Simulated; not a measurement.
# TiO2 (Anatase, I4_1/amd) under biaxial strain in the (001) plane, that of a and b, part 2 of 2

Wanted: the shifts of the zone-centre modes of TiO2 (Anatase, I4_1/amd) with strain.

DFT LDA, scalar-relativistic, plane waves, PAW; PAW set soft_1.

So far, highest optical mode at the zone centre (no LO-TO term) (cm⁻¹): step 4 (modes at rest) 638; step 6 (strain 4 %) 579.

## Step 7: Relaxation of a member: biaxial strain of -4 % in the (001) plane, that of a and b

The cell takes a biaxial strain of -4 % in the (001) plane, that of a and b. The strained lengths are held, while the rest of the cell and the atoms relax.

Input file input.yaml:

```yaml
crystal:
  lattice:
    - [-1.7951326131, 1.7951326131, 4.9748363779]
    - [1.7951326131, -1.7951326131, 4.9748363779]
    - [1.7951326131, 1.7951326131, -4.9748363779]
  atoms:
    - { symbol: O, position: [0.2013788867, 0.2013788867, 0.0] }
    - { symbol: O, position: [0.9513788867, 0.4513788867, 0.5] }
    - { symbol: O, position: [0.5486211133, 0.0486211133, 0.5] }
    - { symbol: O, position: [0.7986211133, 0.7986211133, 0.0] }
    - { symbol: Ti, position: [0.0, 0.0, 0.0] }
    - { symbol: Ti, position: [0.75, 0.25, 0.5] }
  conventional_axes: [[0, 1, 1], [1, 0, 1], [1, 1, 0]]
kpoints:
  mp_grid: { grid: [12, 12, 12] }
hamiltonian:
  xc: lda
  pseudopotentials: { kind: paw, paw: { folder: soft_1 }, xc_functional: pbe }
scf:
  occupations: { method: fixed }
output:
  forces: true
  stress: true
  eigenvalues: true
relax:
  adjacent_minimum: "off"
  f_tol: 0.001
  max_steps: 60
  cell: { stress_tol: 0.01, fix: [a, b, gamma] }
```

Started as:

```
dft run input.yaml --threads 8 --pin off --max-ram 20480MiB --backend cpu --events-out ev --progress --plain --runs-dir out
```

Wall time 15 s (8 threads of Intel Xeon 6975P-C (Granite Rapids), shared host); peak memory 0.66 GiB.

Relaxation path:

```
step  energy less that of the first step (eV)  largest force component (eV/Å)  pressure (GPa)  volume (Å³)
   1                                   0.0000                          0.0815           11.33        64.13
   2                                  -0.0083                          0.0503            9.68        64.58
   3                                  -0.0108                          0.0149            7.58        65.18
   4                                  -0.0108                          0.0095            7.55        65.18
   5                                  -0.0109                          0.0001            7.59        65.17
  6*                                  -0.0155                          0.0009            7.71        65.17
   7                                  -0.0154                          0.0002            7.50        65.23
  8*                                  -0.0156                          0.0002            7.50        65.23
   9                                  -0.0156                          0.0000            7.49        65.24
 10*                                  -0.0156                          0.0000            7.49        65.24
```

Relaxation steps marked * repeat the geometry before them on a plane-wave basis chosen anew for their cell, so energy and pressure can jump there.

The run keeps the 16 symmetry operations that it works with, so distortions that break them were not tested.

```
conventional cell, symmetrised  before   after  change
                         a (Å)   3.590   3.590  -0.0 %
                         b (Å)   3.590   3.590  -0.0 %
                         c (Å)   9.950  10.122  +1.7 %
              volume (Å³/atom)   10.69   10.87  +1.7 %
```

The atoms that moved most (Å, as changes of fractional coordinates times the final cell):

```
atom     dx     dy      dz  length
  O4  0.000  0.000   0.021   0.021
  O2  0.000  0.000  -0.021   0.021
  O3  0.000  0.000   0.021   0.021
  O1  0.000  0.000  -0.021   0.021
```

The relaxed structure:

```xyz
6
Lattice="-1.7951 1.7951 5.0610 1.7951 -1.7951 5.0610 1.7951 1.7951 -5.0610" Properties=species:S:1:pos:R:3 pbc="T T T"
O     0.0000    0.0000    2.0174
O     0.0000    1.7951    4.5479
O     0.0000    1.7951    0.5131
O     0.0000    0.0000    8.1046
Ti    0.0000    0.0000    0.0000
Ti    0.0000    1.7951    2.5305
```

This step gave:

```
pressure          : 7.493 GPa
gap on the k-mesh : 2.548 eV
volume per atom   : 10.87 Å³
```

The largest force component left is 0.0038 meV/Å.

## Step 8: Zone-centre modes of the member: biaxial strain of -4 % in the (001) plane, that of a and b

The zone-centre modes follow for biaxial strain of -4 % in the (001) plane, that of a and b, with the response to a field.

input.yaml, the sections that differ from step 7:

```yaml
crystal:
  lattice:
    - [-1.7951326131, 1.7951326131, 5.060994275]
    - [1.7951326131, -1.7951326131, 5.060994275]
    - [1.7951326131, 1.7951326131, -5.060994275]
  atoms:
    - { symbol: O, position: [0.1993102353, 0.1993102353, 0.0] }
    - { symbol: O, position: [0.9493102353, 0.4493102353, 0.5] }
    - { symbol: O, position: [0.5506897647, 0.0506897647, 0.5] }
    - { symbol: O, position: [0.8006897647, 0.8006897647, 0.0] }
    - { symbol: Ti, position: [0.0, 0.0, 0.0] }
    - { symbol: Ti, position: [0.75, 0.25, 0.5] }
output:
  eigenvalues: true
phonons:
  method: dfpt
  dielectric: true
  rigid_motions: translations
# kpoints, hamiltonian, scf: as in step 7
# relax: removed
```

Run time: 3 min. Hardware: 8 threads; peak memory 7.1 GiB.

This step gave:

| Item | Value |
| --- | --- |
| sum-rule residual before enforcement | 1.29e-4 eV/Å² |
| miss of the charge sum rule | 0.005522 e |
| estimated error of the dielectric tensor | 0.01912 |
| estimated error of the Born charges | 0.02214 e |
| highest optical mode at the zone centre (no LO-TO term) | 731.7 cm⁻¹ |
| lowest optical zone-centre mode | 102.3 cm⁻¹ |
| mean high-frequency dielectric constant | 6.466 |
| largest Born charge (third of the trace) | 6.100 e |
| mean static dielectric constant | 27.61 |
| top of the zone-centre spectrum with the field | 937.1 cm⁻¹ |

Without the LO-TO term. Patterns of degenerate modes are one choice out of their space. The modes at Γ (shares of kinetic energy by element, %):

```
mode  frequency (cm⁻¹)  symmetry  O %  Ti %
   1               0.0  acoustic   40    60
   2               0.0  acoustic   40    60
   3               0.0  acoustic   40    60
   4             102.3        Eg  100     0
   5             102.3        Eg  100     0
   6             202.5        Eg    3    97
   7             202.5        Eg    3    97
   8             269.1        Eu   75    25
   9             269.1        Eu   75    25
  10             349.2       A2u   60    40
  11             380.6       B1g   10    90
  12             511.8       B1g   90    10
  13             529.7        Eu   85    15
  14             529.7        Eu   85    15
  15             535.9       A1g  100     0
  16             537.5       B2u  100     0
  17             731.7        Eg   97     3
  18             731.7        Eg   97     3
```

Transverse modes. Infrared lines, with heights relative to the strongest:

```
position (cm⁻¹)  relative intensity
            102                 0.0
            202                 0.0
            269                  21
            349                  33
            381                 0.0
            512                 0.0
            530                 100
            536                 0.0
            538                 0.0
            732                 0.0
```

Without the LO-TO term the lowest optical mode is real, 102 cm⁻¹, and the highest lies at 731.7 cm⁻¹.

For the highest optical mode at the zone centre (no LO-TO term), step 4 gave 638 cm⁻¹; this run, with strain -4 %, gives 732 cm⁻¹ (+15 %).

## Step 9: All members side by side

The members are set side by side, also those not shown above.

Stress is positive in compression; energies are extrapolated to zero smearing, and E0 is that at rest; the axis is the normal of the plane; the edges not held and the atoms are relaxed in each cell. State of the crystal along the series:

```
strain (%)  in-plane stress (GPa)  free strain along c (%)  E - E0 (meV/atom)  gap on mesh (eV)  ε∞ along the axis  ε∞ across the axis, mean  ε0 along the axis  ε0 across the axis, mean  largest Born charge in size, a third of the trace (e)  top mode with the field, highest of q along x, y and z (cm⁻¹)
        -4                  11.24                    7.015              31.81             2.548              6.008                     6.696               24.7                     29.07                                                    6.1                                                          937.1
        -3                  8.455                    5.193              17.94             2.471              6.071                      6.75              25.81                     32.87                                                  6.164                                                          921.4
        -2                  5.708                    3.392              8.036             2.334              6.136                     6.799              26.66                     37.72                                                  6.218                                                          904.4
        -1                  2.916                    1.645              2.031             2.208              6.203                     6.841              27.16                     44.07                                                  6.258                                                          885.8
         0              -0.005268                        0                  0             2.094              6.271                     6.874              27.25                     52.89                                                  6.283                                                          865.1
         1                  -3.08                   -1.506              2.093             1.995              6.341                     6.898              26.94                     66.48                                                  6.293                                                          842.1
         2                 -6.276                   -2.844              8.461             1.911              6.411                     6.912              26.32                     91.38                                                  6.291                                                          816.7
         3                 -9.499                   -4.017               19.2             1.841               6.48                     6.918               25.5                       155                                                  6.279                                                          789.5
         4                 -12.65                   -5.035              34.27             1.784              6.546                     6.916              24.59                     703.4                                                   6.26                                                            761
```

Without the LO-TO term; optical modes are counted from below at rest and tracked from member to member by their patterns, and modes that stay within 0.3 cm⁻¹ of each other stand once; labels, where given, are those at rest; the edges not held and the atoms are relaxed in each cell. Optical modes along the series:

```
strain (%)  optical mode 1 Eg (cm⁻¹)  optical mode 2 Eg (cm⁻¹)  optical mode 3 Eu (cm⁻¹)  optical mode 4 A2u (cm⁻¹)  optical mode 5 B1g (cm⁻¹)  optical mode 6 Eu (cm⁻¹)  optical mode 7 B1g (cm⁻¹)  optical mode 8 A1g (cm⁻¹)  optical mode 9 B2u (cm⁻¹)  optical mode 10 Eg (cm⁻¹)
        -4                     202.5                     102.3                     269.1                      349.2                      380.6                     529.7                      511.8                      535.9                      537.5                      731.7
        -3                     190.9                     121.8                     266.3                      345.2                      383.6                     506.8                      505.7                      532.4                      539.9                      708.9
        -2                     178.5                     137.5                     261.1                      343.4                        384                     484.5                      502.7                      529.8                      542.9                      685.7
        -1                     165.5                     150.9                     252.8                      344.4                      383.7                       463                      502.2                      528.4                      546.8                      662.2
         0                     150.1                     164.2                     240.4                      348.2                      384.1                     442.4                      503.2                      528.2                      551.5                      638.2
         1                     134.2                     175.2                     221.7                        355                      386.2                     423.2                      504.9                      529.6                      557.2                        614
         2                     114.7                     185.2                     193.4                      364.4                      389.8                     406.3                      506.9                      532.5                      563.9                      589.7
         3                     88.52                     193.7                     149.9                      375.8                      394.5                     392.3                      508.9                      536.6                      571.2                      565.8
         4                     44.32                     200.8                     70.14                      388.4                      399.4                     381.3                      510.9                      541.8                      579.1                      542.7
```

Value and slope at zero strain of a cubic (a lower polynomial where under five rows exist) through the rows within 2 % of rest. Slopes at rest:

```
              mode  frequency (cm⁻¹)  shift per percent of strain (cm⁻¹)  shift per GPa of compressive stress (cm⁻¹)
 optical mode 1 Eg             150.6                              -15.53                                        5.18
 optical mode 2 Eg             163.9                               12.22                                       -4.07
 optical mode 3 Eu             240.5                              -15.13                                        5.04
optical mode 4 A2u             348.3                                5.36                                       -1.79
optical mode 5 B1g             384.2                                1.17                                       -0.39
 optical mode 6 Eu             442.3                              -19.98                                        6.66
optical mode 7 B1g             503.2                                1.42                                       -0.47
optical mode 8 A1g             528.2                                0.61                                        -0.2
optical mode 9 B2u             551.5                                5.24                                       -1.75
optical mode 10 Eg             638.2                              -24.13                                        8.05
```

## Step 10: Summary of results

```yaml
members: 9
highest_optical_mode_at_the_zone_centre_no_lo_to_term_at_rest: 638.2 cm⁻¹
biaxial_modulus_in_the_001_plane_that_of_a_and_b: 300 GPa
optical_mode_7_b1g_shift_per_percent: 1.42 cm⁻¹
optical_mode_8_a1g_shift_per_percent: 0.61 cm⁻¹
optical_mode_9_b2u_shift_per_percent: 5.24 cm⁻¹
optical_mode_10_eg_shift_per_percent: -24.13 cm⁻¹
```

In words: The stress changes by 3.00 GPa for each percent, a biaxial modulus of 300 GPa in the (001) plane, that of a and b. For each percent the free edge responds with -1.58 %. Within 2 % of rest several modes bend away from a straight line, so single slopes hold only near rest. The fastest shift in the table of slopes is -24.1 cm⁻¹ for each percent (optical mode 10 Eg), or 8.1 cm⁻¹ for each GPa of compressive stress. For small strain, the measured shift of a line that Raman or infrared light can see, divided by its slope, estimates the stress, if the state of stress is of this kind. For infrared-active modes these slopes hold for the transverse lines; longitudinal ones carry the field and shift otherwise. These are harmonic frequencies at zero temperature: anharmonic shifts, linewidths and thermal expansion are left out. The PAW files were made for PBE; the program adapts parts of them to the functional of the run, but their partial waves stay those of PBE, an approximation that was not tested in this session. Only the zone centre was solved, so an instability at another wavevector cannot show here.

[Logs are printed without paths, hosts, clocks, repeated set-up lines and the standing remarks that a program may print on its own settings, such as how far it seeks lower states.]

[Hosts, paths, dates, database ids (printed as entryN), source tags and the programs' standing remarks are cut or masked in the printed files.]
